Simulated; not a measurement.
# WSeS (model structure): second-harmonic generation and kin

How strongly does WSeS (model structure) double the frequency of light? The cell was made here by substitution or stacking, whether or not such a phase is known.

Program: an electronic-structure code. Level of theory: DFT, PBE, plane-wave PAW, default files, scalar-relativistic, independent-particle optical response without local fields. Results are calculated unless marked as measured.

This is a report of a sequence of runs, with most program output left out.

## 1. Starting point

The cell holds 3 atoms: 1 W, 1 Se and 1 S. Its edges and angles: a = 3.314 Å, b = 3.314 Å, c = 30.335 Å, α = 90.0°, β = 90.0°, γ = 120.0°. All Mo replaced by W in a single layer of MoSeS. Vacuum lies along c. The height across the vacuum is the one that the program set for its solve, not the one typed.

## 2. Relaxation

Spectra hang on bond lengths, so the cell is first brought to its minimum.

This step: DFT, PBE, plane-wave PAW, default files, scalar-relativistic, relaxation.

Input file input.yaml:

```yaml
crystal:
  lattice:
    - [3.31430033, 0.0, 0.0]
    - [-1.65715017, 2.87026829, 0.0]
    - [0.0, 0.0, 19.20653151]
  atoms:
    - { symbol: W, position: [0.0, 0.0, 0.50454978] }
    - { symbol: Se, position: [0.66666667, 0.33333333, 0.41493916] }
    - { symbol: S, position: [0.66666667, 0.33333333, 0.58506084] }
  periodic: [true, true, false]
kpoints:
  mp_grid: { grid: [9, 9, 1] }
scf:
  occupations: { method: fermi_dirac, width: 0.05 }
hamiltonian:
  xc: pbe
  pseudopotentials: { kind: paw }
output:
  forces: true
  stress: true
relax:
  f_tol: 0.02
  max_steps: 50
  cell: {}
```

Started as:

```
> dft run input.yaml --threads 4 --pin off --max-ram 8192MiB --backend cpu --events-out ev --progress --plain --runs-dir out
```

Elapsed: 12 s, on 4 threads of Intel Xeon Platinum 8375C at 2.90GHz (Ice Lake), shared host; peak memory 0.64 GiB; 42 s of CPU time.

With the open boundary the program solves in a cell lengthened to 30.3 Å along the normal; volumes below are of that cell.

Relaxation path:

```csv
step,energy less that of the first step (eV),largest force component (eV/Å),volume (Å³)
1,0.0000,0.5399,288.57
2,-0.0331,0.6632,275.59
3,-0.0472,0.1228,276.87
4,-0.0479,0.0320,278.63
5,-0.0481,0.0093,277.99
6*,-0.0478,0.0093,277.99
```

Relaxation steps marked * repeat the geometry before them on a plane-wave basis chosen anew for their cell, so energy and pressure can jump there.

The run keeps the 6 symmetry operations that it works with, so distortions that break them were not tested.

| cell as run | before | after | change |
| --- | --- | --- | --- |
| a (Å) | 3.314 | 3.253 | -1.9 % |
| b (Å) | 3.314 | 3.253 | -1.9 % |

Final coordinates:

```xyz
3
Lattice="3.2530 0.0000 0.0000 -1.6265 2.8171 0.0000 0.0000 0.0000 30.3349" Properties=species:S:1:pos:R:3
W     0.0000    0.0000    9.6908
Se    1.6265    0.9390    7.9786
S     1.6265    0.9390   11.2278
```

The relaxation ends with a largest force component of 0.0093 eV/Å.

## 3. Ground state and bands

First the ground state: is it a metal or has it a gap?

This step: DFT, PBE, plane-wave PAW, default files, scalar-relativistic, ground state.

Input file input.yaml:

```yaml
crystal:
  lattice:
    - [3.252950446, 2.8e-09, 0.0]
    - [-1.6264752255, 2.8171377221, 0.0]
    - [0.0, 0.0, 30.3348948149]
  atoms:
    - { symbol: W, position: [0.0, 0.0, 0.3194617807] }
    - { symbol: Se, position: [0.6666666667, 0.3333333333, 0.2630160237] }
    - { symbol: S, position: [0.6666666667, 0.3333333333, 0.3701275345] }
  periodic: [true, true, false]
kpoints:
  mp_grid: { grid: [9, 9, 1] }
  band_path:
    path:
      - [0.0, 0.0, 0.0]
      - [0.5, 0.0, 0.0]
      - [0.33333333, 0.33333333, 0.0]
      - [0.0, 0.0, 0.0]
    npoints: 20
scf:
  occupations: { method: fermi_dirac, width: 0.05 }
  n_extra_bands: 7
hamiltonian:
  xc: pbe
  pseudopotentials: { kind: paw }
output:
  forces: true
  stress: true
  populations: true
  write_bands: true
  write_density: true
  write_potential: true
  elf: true
  volumetric_format: npy
```

Elapsed: 6.5 s, on 4 threads; peak memory 0.74 GiB.

Read-outs, printed or worked out from the files:

```
free energy                  : -16758.0182 eV
Fermi energy                 : -4.574 eV
gap by band count            : 1.694 eV
electrons                    : 36
symmetry operations          : 6
gap on the path              : 1.694 eV
least direct gap on the path : 1.694 eV
```

There is a gap, 1.69 eV on the path. The cell is left with forces up to 0.01 eV/Å after its relaxation.

## 4. Spectrum

The spectrum is a sum over vertical transitions between filled and empty bands at the fixed density, so many empty bands are needed.

This step: DFT, PBE, plane-wave PAW, default files, scalar-relativistic, independent-particle optical response without local fields.

input.yaml, the sections that differ from step 3:

```yaml
kpoints:
  mp_grid: { grid: [9, 9, 1] }
scf:
  occupations: { method: fixed }
output:
  optics:
    e_range: [0, 12]
    de: 0.05
    sigma: 0.05
    nscf_kmesh: { grid: [18, 18, 1] }
    bands: { spectra_wanted_up_to: 12 }
# crystal, hamiltonian: as in step 3
```

Elapsed: 40 s, on 4 threads; peak memory 1.4 GiB.

Read-outs, printed or worked out from the files:

```
static polarisability along x                         : 7.146 Å
onset (0.5 % absorbance, or the direct gap if higher) : 1.694 eV
strongest absorbance peak                             : 3.047 eV
peak absorbance                                       : 24.38 %
least direct gap on the mesh                          : 1.694 eV
bands summed                                          : 53
spectra valid up to                                   : 16.18 eV
program's estimate of the k-sum error in Im epsilon   : 0.06 %
electrons in the f-sum                                : 21.57
```

The absorbance of the free sheet, E ∥ x or y has structure finer than the step of the table below, so its rows give means over 0.25 eV, whole bins alone (the curve runs from 0 to 12 eV). Peaks (eV: height): 2.550: 19.3, 3.050: 24.4, 3.500: 18.2, 4.050: 21.4, 5.400: 19.0, 6.400: 19.8, 7.050: 20.3.

Absorbance of the free sheet, E ∥ x or y against photon energy; means over each step:

```
photon energy (eV)  absorbance of the free sheet, E ∥ x or y (%)
              1.25                                             0
              1.50                                        0.0265
              1.75                                          3.18
              2.00                                          4.28
              2.25                                          4.40
              2.50                                          12.8
              2.75                                          16.2
              3.00                                          18.5
              3.25                                          15.9
              3.50                                          15.4
              3.75                                          13.9
              4.00                                          20.1
              4.25                                          17.5
              4.50                                          17.2
              4.75                                          13.8
              5.00                                          12.8
              5.25                                          17.1
              5.50                                          16.2
              5.75                                          15.9
              6.00                                          15.1
              6.25                                          15.4
              6.50                                          17.2
              6.75                                          13.8
              7.00                                          16.9
              7.25                                          9.79
              7.50                                          8.27
              7.75                                          9.88
              8.00                                          10.4
              8.25                                          11.0
              8.50                                          8.61
              8.75                                          8.57
              9.00                                          9.82
              9.25                                          11.4
              9.50                                          11.5
              9.75                                          11.9
             10.00                                          12.2
             10.25                                          12.4
             10.50                                          13.0
             10.75                                          14.4
             11.00                                          14.1
             11.25                                          12.4
             11.50                                          11.4
             11.75                                          11.5
```

## 5. Second-order susceptibility

Perturbation theory gives the static χ(2) as a third derivative of the energy, with local fields and without empty bands; it vanishes with a centre of inversion.

This step: DFT, PBE, plane-wave PAW, default files, scalar-relativistic, static second-order response by perturbation theory.

input.yaml, as its differences from that of step 4:

```diff
@@ -17,8 +17,3 @@
   pseudopotentials: { kind: paw }
-output:
-  optics:
-    e_range: [0, 12]
-    de: 0.05
-    sigma: 0.05
-    nscf_kmesh: { grid: [18, 18, 1] }
-    bands: { spectra_wanted_up_to: 12 }
+dielectric:
+  raman: true
```

The job ended after 10 min (4 threads; peak memory 2.8 GiB).

This step gave:

```
largest chi(2) component at low energy : 17.45 nm pm/V
```

Static second-order susceptibility; symmetry ties some of these components together, cell value times cell height. Chi2, by row:

```
component  χ(2) (nm·pm/V)
      xxy          -17.45
      xxz            1.41
      yyy           17.45
      yyz            1.41
      zzz            0.09
```

## 6. Outcome

* gap on the path: 1.69 eV
* least direct gap on the path: 1.69 eV
* static polarisability along x: 7.15 Å
* onset (0.5 % absorbance, or the direct gap if higher): 1.69 eV
* strongest absorbance peak: 3.05 eV
* peak absorbance: 24.4 %
* largest chi(2) component at low energy (second-order susceptibility): 17.4 nm pm/V

In words: The largest component at low energy is 17.4 nm pm/V. In the base spectrum excitons and phonon-assisted transitions are missing, and so are local fields; PBE gaps are as a rule too small, which pulls the onset down and the polarisability up. In the base run ε includes the program's bounded estimate of what the bands above those summed add. Spin-orbit coupling is left out although heavy atoms are present. In the base run the cell is 30.3 Å high, and the in-plane polarisability is (ε − 1) times that height over 4π; a run in another cell uses its own height.

[Logs are printed without paths, hosts, clocks, repeated set-up lines and the standing remarks that a program may print on its own settings, such as how far it seeks lower states.]

[Hosts, paths, dates, database ids (printed as entryN), source tags and the programs' standing remarks are cut or masked in the printed files.]
